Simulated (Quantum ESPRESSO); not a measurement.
# MgO (Periclase): functionals and potentials for phonons, part 3 of 5

Aim: how far do the phonons of MgO (Periclase) hang on the functional and the potentials?

Quantum ESPRESSO 7.5; DFT LDA, scalar-relativistic, plane waves, PseudoDojo norm-conserving pseudopotentials.

So far, mean static dielectric tensor (ions relaxed, fixed cell): step 6 (modes with the sum rule) 9.75.

The database entry behind the starting cell differs from later determinations by our own check (about 0.1 % long), so it need not match the best structure at ambient conditions.

**9. Ground state, PBEsol, PseudoDojo NC**

Level of this step: DFT PBEsol, scalar-relativistic, plane waves, PseudoDojo norm-conserving pseudopotentials (Quantum ESPRESSO).

scf.in

```
&CONTROL
  calculation = 'scf'
  prefix      = 'x'
  outdir      = './tmp'
  pseudo_dir  = './pseudo'
  tprnfor     = .true.
  tstress     = .true.
/
&SYSTEM
  ibrav       = 0
  nat         = 2
  ntyp        = 2
  ecutwfc     = 84.0
  occupations = 'fixed'
  nbnd        = 10
/
&ELECTRONS
  conv_thr         = 1.0d-12
  mixing_beta      = 0.7
  electron_maxstep = 100
/
ATOMIC_SPECIES
 Mg     24.3050  Mg.upf
 O      15.9990  O.upf
CELL_PARAMETERS angstrom
    -2.106979595    0.000000000    2.106979595
     0.000000000    2.106979595    2.106979595
    -2.106979595    2.106979595    0.000000000
ATOMIC_POSITIONS crystal
 Mg     0.000000000   0.000000000   0.000000000
 O      0.500000000   0.500000000   0.500000000
K_POINTS automatic
 12 12 12 0 0 0
```

Run with:

```console
$ OMP_NUM_THREADS=1 mpirun -n 4 pw.x -nk 4 -in scf.in > scf.out
```

Output:

```text
[banners, grids, parts of the stress and lines that vanish by symmetry left out]
[banner, memory and clock lines left out]
Program PWSCF v.7.5

[...]
kinetic-energy cutoff     =      84.0000  Ry
     charge density cutoff     =     336.0000  Ry
     scf convergence threshold =      1.0E-12
[...]
Exchange-correlation= PBESOL
                           (   1   4  10   8   0   0   0)
[...]
48 Sym. Ops., with inversion, found
[...]
number of k points=    72
[...]
End of self-consistent calculation
[...]
highest occupied, lowest unoccupied level (ev):     7.9196   12.5711
!    total energy              =    -151.82419104 Ry
[...]
convergence has been achieved in  12 iterations
[...]
atom    1 type  1   force =     0.00000000   -0.00000000   -0.00000000
     atom    2 type  2   force =    -0.00000000   -0.00000000    0.00000000
     Total force =     0.000000     Total SCF correction =     0.000000
[...]
total   stress  (Ry/bohr**3)                   (kbar)     P=       -0.52
[...]
XML data file, charge density, pseudopotentials, collected wavefunctions
```

Run time: 7.3 s. Hardware: 4 MPI ranks of Arm Neoverse V1, shared host.

This step gave:

```
pressure : -0.05200 GPa
```

**10. Linear response at Γ, PBEsol, PseudoDojo NC**

It starts from a fresh copy of the ground state of step 9.

ph.in

```
phonons
&INPUTPH
  prefix = 'x'
  outdir = './tmp'
  fildyn = 'g.dyn'
  tr2_ph = 1.0d-18
  epsil  = .true.
/
0.000000000000 0.000000000000 0.000000000000
```

Run with:

```console
$ OMP_NUM_THREADS=1 mpirun -n 4 ph.x -nk 4 -in ph.in > ph.out
```

Output:

```text
[banners, grids, parts of the stress and lines that vanish by symmetry left out]
[banner, memory and clock lines left out]
Program PHONON v.7.5

[...]
Exchange-correlation= PBESOL
                           (   1   4  10   8   0   0   0)
[...]
kinetic-energy cut-off    =      84.0000  Ry
     charge density cut-off    =     336.0000  Ry
     convergence threshold     =      1.0E-18
[...]
Exchange-correlation= PBESOL
                           (   1   4  10   8   0   0   0)
[...]
q = (   0.0000000   0.0000000   0.0000000 )
     49 Sym.Ops. (with q -> -q+G )
     G cutoff =  269.8534  (  13323 G-vectors)     FFT grid: ( 36, 36, 36)
     number of k points=    72
[...]
Mode symmetry, O_h (m-3m)  point group:
[...]
Dielectric constant
[...]
End of electric fields calculation
          Dielectric constant in cartesian axis
          (       3.233592249       0.000000000       0.000000000 )
[...]
Ey  (        0.00000        1.98597       -0.00000 )
      Ez  (        0.00000       -0.00000        1.98597 )
           atom    2  O     Mean Z*:       -1.98564
      Ex  (       -1.98564        0.00000       -0.00000 )
      Ey  (        0.00000       -1.98564        0.00000 )
      Ez  (       -0.00000        0.00000       -1.98564 )
          Effective charges Sum: Mean:        0.00033
[...]
Effective charges (d Force / dE) in cartesian axis with asr applied:
           atom    1  Mg    Mean Z*:        1.98580
[...]
atom    2  O     Mean Z*:       -1.98580
[...]
q = (    0.000000000   0.000000000   0.000000000 )
[...]
freq (    1) =      -0.732258 [THz] =     -24.425510 [cm-1]
     freq (    2) =      -0.732258 [THz] =     -24.425510 [cm-1]
     freq (    3) =      -0.732258 [THz] =     -24.425510 [cm-1]
     freq (    4) =      11.551683 [THz] =     385.322670 [cm-1]
     freq (    5) =      11.551683 [THz] =     385.322670 [cm-1]
     freq (    6) =      11.551683 [THz] =     385.322670 [cm-1]
[...]
Mode symmetry, O_h (m-3m)  point group:
     freq (   1-   3) =        -24.4  [cm-1]   --> T_1u G_15  G_4- I
     freq (   4-   6) =        385.3  [cm-1]   --> T_1u G_15  G_4- I
```

Elapsed: 2.1 min, on 4 MPI ranks; 8.3 min of CPU time.

Read from the output:

```
miss of the charge sum rule                                       : 3.30e-4 e
largest acoustic frequency at the zone centre before the sum rule : -24.43 cm⁻¹
highest optical zone-centre mode (no LO-TO term)                  : 385.3 cm⁻¹
lowest optical zone-centre mode                                   : 385.3 cm⁻¹
mean high-frequency dielectric constant                           : 3.234
largest Born charge in size (third of the trace)                  : 1.986 e
```

Born charge (rows field, columns displacement), before the sum rule (e), principal values of the symmetric part by kind of site:

| atom | atoms with these values | low | middle | high | mean |
| --- | --- | --- | --- | --- | --- |
| Mg1 | 1 | 1.99 | 1.99 | 1.99 | 1.99 |
| O2 | 1 | -1.99 | -1.99 | -1.99 | -1.99 |

In full for O2:

```
-1.99  0.00  0.00
 0.00 -1.99  0.00
 0.00  0.00 -1.99
```

The acoustic modes at Γ come out as far as 24.4 cm⁻¹ from zero, where they should vanish, a sizeable error of basis and grid or of the response kernel of this functional; the Born charges miss their sum rule by 3.3e-4 e, which is good.

**11. Zone-centre analysis, PBEsol, PseudoDojo NC**

dynmat.in

```
&INPUT
  fildyn = 'g.dyn'
  asr    = 'simple'
  fileig = 'dynmat.eig'
  lperm  = .true.
/
```

Run with:

```console
$ dynmat.x -in dynmat.in > dynmat.out
```

Output:

```text
[banners, grids, parts of the stress and lines that vanish by symmetry left out]
[banner, memory and clock lines left out]
Program DYNMAT v.7.5

     Reading Dynamical Matrix from file g.dyn
     ...Force constants read
     ...epsilon and Z* read
     A direction for q was not specified:TO-LO splitting will be absent

     Polarizability (A^3 units)
     multiply by 0.573220 for Clausius-Mossotti correction
         3.325102    0.000000    0.000000
         0.000000    3.325102   -0.000000
[...]
IR activities are in (D/A)^2/amu units

# mode   [cm-1]    [THz]      IR
    1      0.00    0.0000    0.0000
    2      0.00    0.0000    0.0000
    3      0.00    0.0000    0.0000
    4    386.77   11.5951    9.4298
    5    386.77   11.5951    9.4298
    6    386.77   11.5951    9.4298

Electronic dielectric permittivity tensor (relative, adimensional)
[...]
... with zone-center polar mode contributions
[...]
0.000000   10.420386    0.000000
         0.000000    0.000000   10.420386
```

Wall time 0.46 s (1 thread).

Numbers from this step:

```
highest optical zone-centre mode (no LO-TO term) : 386.8 cm⁻¹
lowest optical zone-centre mode                  : 386.8 cm⁻¹
mean static dielectric constant                  : 10.42
```

Unit eigenvectors of the mass-weighted matrix after the sum rule; no LO-TO term. Modes at Γ, with each element's share of the kinetic energy:

| mode | frequency (cm⁻¹) | symmetry | Mg % | O % |
| --- | --- | --- | --- | --- |
| 1 | 0.0 | acoustic | 60 | 40 |
| 2 | 0.0 | acoustic | 60 | 40 |
| 3 | 0.0 | acoustic | 60 | 40 |
| 4 | 386.8 | T1u | 40 | 60 |
| 5 | 386.8 | T1u | 40 | 60 |
| 6 | 386.8 | T1u | 40 | 60 |

With PBEsol and PseudoDojo NC the highest optical mode lies at 387 cm⁻¹, -5.5 % from the first level, in a cell 3.9 % larger.

**12. Check by a frozen phonon, PBEsol, PseudoDojo NC**

The atoms are moved along one mode, by 0.015 Å at most in any Cartesian component, and the restoring forces give its frequency without the response code: a check of the response kernel of this functional.

frozen.in

```
&CONTROL
  calculation = 'scf'
  prefix      = 'x'
  outdir      = './tmp'
  pseudo_dir  = './pseudo'
  tprnfor     = .true.
/
&SYSTEM
  ibrav       = 0
  nat         = 2
  ntyp        = 2
  ecutwfc     = 84.0
  occupations = 'fixed'
  nbnd        = 10
/
&ELECTRONS
  conv_thr         = 1.0d-11
  mixing_beta      = 0.7
  electron_maxstep = 100
/
ATOMIC_SPECIES
 Mg     24.3050  Mg.upf
 O      15.9990  O.upf
CELL_PARAMETERS angstrom
    -2.106979595    0.000000000    2.106979595
     0.000000000    2.106979595    2.106979595
    -2.106979595    2.106979595    0.000000000
ATOMIC_POSITIONS crystal
 Mg     0.002342840  -0.002342840   0.002342840
 O      0.496440402   0.503559598   0.496440402
K_POINTS automatic
 12 12 12 0 0 0
```

Run with:

```console
$ OMP_NUM_THREADS=1 mpirun -n 4 pw.x -nk 4 -in frozen.in > frozen.out
```

Output:

```text
[banner, memory and clock lines left out]
Program PWSCF v.7.5

     Message from routine setup:
     using ibrav=0 with symmetry is DISCOURAGED, use correct ibrav instead

     G-vector sticks info

     bravais-lattice index     =            0
     lattice parameter (alat)  =       5.6309  a.u.
     unit-cell volume          =     126.2431 (a.u.)^3
     number of atoms/cell      =            2
     number of atomic types    =            2
     number of electrons       =        16.00
     number of Kohn-Sham states=           10
     kinetic-energy cutoff     =      84.0000  Ry
     charge density cutoff     =     336.0000  Ry
     scf convergence threshold =      1.0E-11
     mixing beta               =       0.7000
     number of iterations used =            8  plain     mixing
     Exchange-correlation= PBESOL
                           (   1   4  10   8   0   0   0)

     celldm(1)=   5.630853  celldm(2)=   0.000000  celldm(3)=   0.000000
     celldm(4)=   0.000000  celldm(5)=   0.000000  celldm(6)=   0.000000

     crystal axes: (cart. coord. in units of alat)
               a(1) = (  -0.707107   0.000000   0.707107 )
               a(2) = (   0.000000   0.707107   0.707107 )
               a(3) = (  -0.707107   0.707107   0.000000 )

     reciprocal axes: (cart. coord. in units 2 pi/alat)
               b(1) = ( -0.707107 -0.707107  0.707107 )
               b(2) = (  0.707107  0.707107  0.707107 )
               b(3) = ( -0.707107  0.707107 -0.707107 )

     PseudoPot. # 1 for Mg read from file:
     ./pseudo/Mg.upf
     Pseudo is Norm-conserving, Zval = 10.0
     Using radial grid of 1510 points,  4 beta functions with:
                l(1) =   0
                l(2) =   0
                l(3) =   1
                l(4) =   1

     PseudoPot. # 2 for O  read from file:
     ./pseudo/O.upf
     Pseudo is Norm-conserving + core correction, Zval =  6.0
     Using radial grid of  936 points,  5 beta functions with:
                l(1) =   0
                l(2) =   0
                l(3) =   1
                l(4) =   1
                l(5) =   2

     atomic species   valence    mass     pseudopotential
     Mg               10.00    24.30500     Mg( 1.00)
     O                 6.00    15.99900     O ( 1.00)

      8 Sym. Ops. (no inversion) found

   Cartesian axes

     site n.     atom                  positions (alat units)
         1        Mg     tau(   1) = (  -0.0033133  -0.0000000  -0.0000000  )
         2        O      tau(   2) = (  -0.7020727   0.7071068   0.7071068  )

     number of k points=   163

     Number of k-points >= 100: set verbosity='high' to print them.

     Dense  grid:    13323 G-vectors     FFT dimensions: (  36,  36,  36)

     Initial potential from superposition of free atoms

     starting charge      15.9992, renormalised to      16.0000
     Starting wfcs are    9 randomized atomic wfcs +    1 random wfcs

     per-process dynamical memory:    23.2 Mb

     Self-consistent Calculation

     iteration #  1     ecut=    84.00 Ry     beta= 0.70
     Davidson diagonalization with overlap
     ethr =  1.00E-02,  avg # of iterations =  4.0

     total energy              =    -151.66876721 Ry
     estimated scf accuracy    <       0.35811641 Ry

     iteration #  2     ecut=    84.00 Ry     beta= 0.70
     Davidson diagonalization with overlap
     ethr =  2.24E-03,  avg # of iterations =  2.2

     total energy              =    -151.76598728 Ry
     estimated scf accuracy    <       0.31124837 Ry

     iteration #  3     ecut=    84.00 Ry     beta= 0.70
     Davidson diagonalization with overlap
     ethr =  1.95E-03,  avg # of iterations =  2.1

     total energy              =    -151.82382253 Ry
     estimated scf accuracy    <       0.00130940 Ry

     iteration #  4     ecut=    84.00 Ry     beta= 0.70
     Davidson diagonalization with overlap
     ethr =  8.18E-06,  avg # of iterations =  3.5

     total energy              =    -151.82401953 Ry
     estimated scf accuracy    <       0.00039686 Ry

     iteration #  5     ecut=    84.00 Ry     beta= 0.70
     Davidson diagonalization with overlap
     ethr =  2.48E-06,  avg # of iterations =  2.1

     total energy              =    -151.82406589 Ry
     estimated scf accuracy    <       0.00000847 Ry

     iteration #  6     ecut=    84.00 Ry     beta= 0.70
     Davidson diagonalization with overlap
     ethr =  5.30E-08,  avg # of iterations =  2.1

     total energy              =    -151.82406916 Ry
     estimated scf accuracy    <       0.00000148 Ry

     iteration #  7     ecut=    84.00 Ry     beta= 0.70
     Davidson diagonalization with overlap
     ethr =  9.27E-09,  avg # of iterations =  1.1

     total energy              =    -151.82406905 Ry
     estimated scf accuracy    <       0.00000040 Ry

     iteration #  8     ecut=    84.00 Ry     beta= 0.70
     Davidson diagonalization with overlap
     ethr =  2.51E-09,  avg # of iterations =  2.0

     total energy              =    -151.82406912 Ry
     estimated scf accuracy    <          4.1E-10 Ry

     iteration #  9     ecut=    84.00 Ry     beta= 0.70
     Davidson diagonalization with overlap
     ethr =  2.56E-12,  avg # of iterations =  2.9

     total energy              =    -151.82406912 Ry
     estimated scf accuracy    <          2.2E-11 Ry

     iteration # 10     ecut=    84.00 Ry     beta= 0.70
     Davidson diagonalization with overlap
     ethr =  1.39E-13,  avg # of iterations =  2.0

     End of self-consistent calculation

     Number of k-points >= 100: set verbosity='high' to print the bands.

     highest occupied, lowest unoccupied level (ev):     7.9189   12.5703

!    total energy              =    -151.82406912 Ry
     estimated scf accuracy    <          1.0E-12 Ry

     The total energy is the sum of the following terms:
     one-electron contribution =     -74.39790630 Ry
     hartree contribution      =      41.37997612 Ry
     xc contribution           =     -24.08650062 Ry
     ewald contribution        =     -94.71963832 Ry

     convergence has been achieved in  10 iterations

     Forces acting on atoms (cartesian axes, Ry/au):

     atom    1 type  1   force =     0.00520692    0.00000000   -0.00000000
     atom    2 type  2   force =    -0.00520692   -0.00000000    0.00000000

     Total force =     0.007364     Total SCF correction =     0.000000

     XML data file, charge density, pseudopotentials, collected wavefunctions
```

The job ended after 13 s (4 MPI ranks; 52 s of CPU time).

Read from the output:

* frequency from the forces: 389.5 cm⁻¹
* frequency from linear response: 386.8 cm⁻¹

The forces give 389.5 cm⁻¹ against 386.8 cm⁻¹ from linear response after the sum rule and 385.3 cm⁻¹ before it.

**13. Relaxation, PBE, PseudoDojo NC**

The potential files change with the level, under the same file names as before.

This step: DFT PBE, scalar-relativistic, plane waves, PseudoDojo norm-conserving pseudopotentials (Quantum ESPRESSO 7.5).

relax.in

```
&CONTROL
  calculation   = 'vc-relax'
  prefix        = 'x'
  outdir        = './tmp'
  pseudo_dir    = './pseudo'
  tprnfor       = .true.
  tstress       = .true.
  forc_conv_thr = 2.0d-05
  etot_conv_thr = 1.0d-07
  nstep         = 40
/
&SYSTEM
  ibrav       = 0
  nat         = 2
  ntyp        = 2
  ecutwfc     = 101
  occupations = 'fixed'
  nbnd        = 10
/
&ELECTRONS
  conv_thr         = 1.0d-11
  mixing_beta      = 0.7
  electron_maxstep = 100
/
&IONS
/
&CELL
  press_conv_thr = 0.2
/
ATOMIC_SPECIES
 Mg     24.3050  Mg.upf
 O      15.9990  O.upf
CELL_PARAMETERS angstrom
    -2.080162565    0.000000000    2.080162565
     0.000000000    2.080162565    2.080162565
    -2.080162565    2.080162565    0.000000000
ATOMIC_POSITIONS crystal
 Mg     0.000000000   0.000000000   0.000000000
 O      0.500000000   0.500000000   0.500000000
K_POINTS automatic
 10 10 10 0 0 0
```

Run with:

```console
$ OMP_NUM_THREADS=1 mpirun -n 4 pw.x -nk 4 -in relax.in > relax.out
```

Output:

```text
[banners, grids, parts of the stress and lines that vanish by symmetry left out]
[banner, memory and clock lines left out]
Program PWSCF v.7.5

[...]
kinetic-energy cutoff     =     101.0000  Ry
     charge density cutoff     =     404.0000  Ry
     scf convergence threshold =      1.0E-11
[...]
energy convergence thresh.=      1.0E-07
     force convergence thresh. =      2.0E-05
     press convergence thresh. =      2.0E-01
     Exchange-correlation= PBE
                           (   1   4   3   4   0   0   0)
[...]
48 Sym. Ops., with inversion, found
[...]
number of k points=    47
[...]
End of self-consistent calculation
[...]
highest occupied, lowest unoccupied level (ev):     8.5183   13.6577
!    total energy              =    -152.09965294 Ry
[...]
convergence has been achieved in  10 iterations
[...]
kinetic-energy cutoff     =     101.0000  Ry
     charge density cutoff     =     404.0000  Ry
     scf convergence threshold =      1.0E-13
[...]
press convergence thresh. =      2.0E-01
     Exchange-correlation= PBE
                           (   1   4   3   4   0   0   0)
[...]
48 Sym. Ops., with inversion, found
[...]
number of k points=    47
[...]
End of self-consistent calculation
[...]
highest occupied, lowest unoccupied level (ev):     7.7037   12.1931
!    total energy              =    -152.10265877 Ry
[...]
convergence has been achieved in  15 iterations
[...]
atom    1 type  1   force =     0.00000000    0.00000000    0.00000000
     atom    2 type  2   force =     0.00000000    0.00000000   -0.00000000
     Total force =     0.000000     Total SCF correction =     0.000000
[...]
total   stress  (Ry/bohr**3)                   (kbar)     P=        0.07
[...]
XML data file, charge density, pseudopotentials, collected wavefunctions
```

It took 23 s on 4 MPI ranks.

Step by step:

| step | energy less that of the first step (eV) | largest force (eV/Å) | pressure (GPa) | volume (Å³) |
| --- | --- | --- | --- | --- |
| 1 | 0.0000 | 0.0000 | 11.27 | 18.00 |
| 2 | -0.0401 | 0.0000 | 1.38 | 19.06 |
| 3 | -0.0408 | 0.0000 | 0.13 | 19.21 |
| 4 | -0.0408 | 0.0000 | 0.00 | 19.23 |
| 5 | -0.0408 | 0.0000 | 0.00 | 19.23 |
| 6 | -0.0409 | 0.0000 | 0.01 | 19.23 |

| conventional cell, symmetrised | before | after | change |
| --- | --- | --- | --- |
| a (Å) | 4.160 | 4.253 | +2.2 % |
| b (Å) | 4.160 | 4.253 | +2.2 % |
| c (Å) | 4.160 | 4.253 | +2.2 % |
| volume (Å³/atom) | 9.00 | 9.62 | +6.8 % |

Final coordinates:

```xyz
2
Lattice="-2.1264 0.0000 2.1264 0.0000 2.1264 2.1264 -2.1264 2.1264 0.0000" Properties=species:S:1:pos:R:3 pbc="T T T"
Mg    0.0000    0.0000    0.0000
O    -2.1264    2.1264    2.1264
```

Read from the output:

```
volume per atom   : 9.615 Å³
pressure          : 0.007000 GPa
gap on the k-mesh : 4.489 eV
```

The volume changes by +6.8 % from the cell with which this run began.

**14. Ground state, PBE, PseudoDojo NC**

Changes to scf.in since step 9:

```diff
@@ -25,5 +25,5 @@
 CELL_PARAMETERS angstrom
-    -2.106979595    0.000000000    2.106979595
-     0.000000000    2.106979595    2.106979595
-    -2.106979595    2.106979595    0.000000000
+    -2.126432644    0.000000000    2.126432644
+     0.000000000    2.126432644    2.126432644
+    -2.126432644    2.126432644    0.000000000
 ATOMIC_POSITIONS crystal
```

Run with:

```console
$ OMP_NUM_THREADS=1 mpirun -n 4 pw.x -nk 4 -in scf.in > scf.out
```

Output:

```text
[banners, grids, parts of the stress and lines that vanish by symmetry left out]
[banner, memory and clock lines left out]
Program PWSCF v.7.5

[...]
kinetic-energy cutoff     =      84.0000  Ry
     charge density cutoff     =     336.0000  Ry
     scf convergence threshold =      1.0E-12
[...]
Exchange-correlation= PBE
                           (   1   4   3   4   0   0   0)
[...]
48 Sym. Ops., with inversion, found
[...]
number of k points=    72
[...]
End of self-consistent calculation
[...]
highest occupied, lowest unoccupied level (ev):     7.7039   12.1933
!    total energy              =    -152.10260896 Ry
[...]
convergence has been achieved in  16 iterations
[...]
atom    1 type  1   force =    -0.00000000    0.00000000   -0.00000000
     atom    2 type  2   force =    -0.00000000   -0.00000000   -0.00000000
     Total force =     0.000000     Total SCF correction =     0.000000
[...]
total   stress  (Ry/bohr**3)                   (kbar)     P=       -0.44
[...]
XML data file, charge density, pseudopotentials, collected wavefunctions
```

Elapsed: 9.3 s, on 4 MPI ranks.

Numbers from this step:

```
pressure : -0.04400 GPa
```

[end of part 3 of 5]

[Host names and launcher messages were left out of these logs when they were recorded.]

[Logs are printed without paths, hosts, clocks, repeated set-up lines and the standing remarks that a program may print on its own settings, such as how far it seeks lower states.]

[Hosts, paths, dates, database ids (printed as entryN), source tags and the programs' standing remarks are cut or masked in the printed files.]
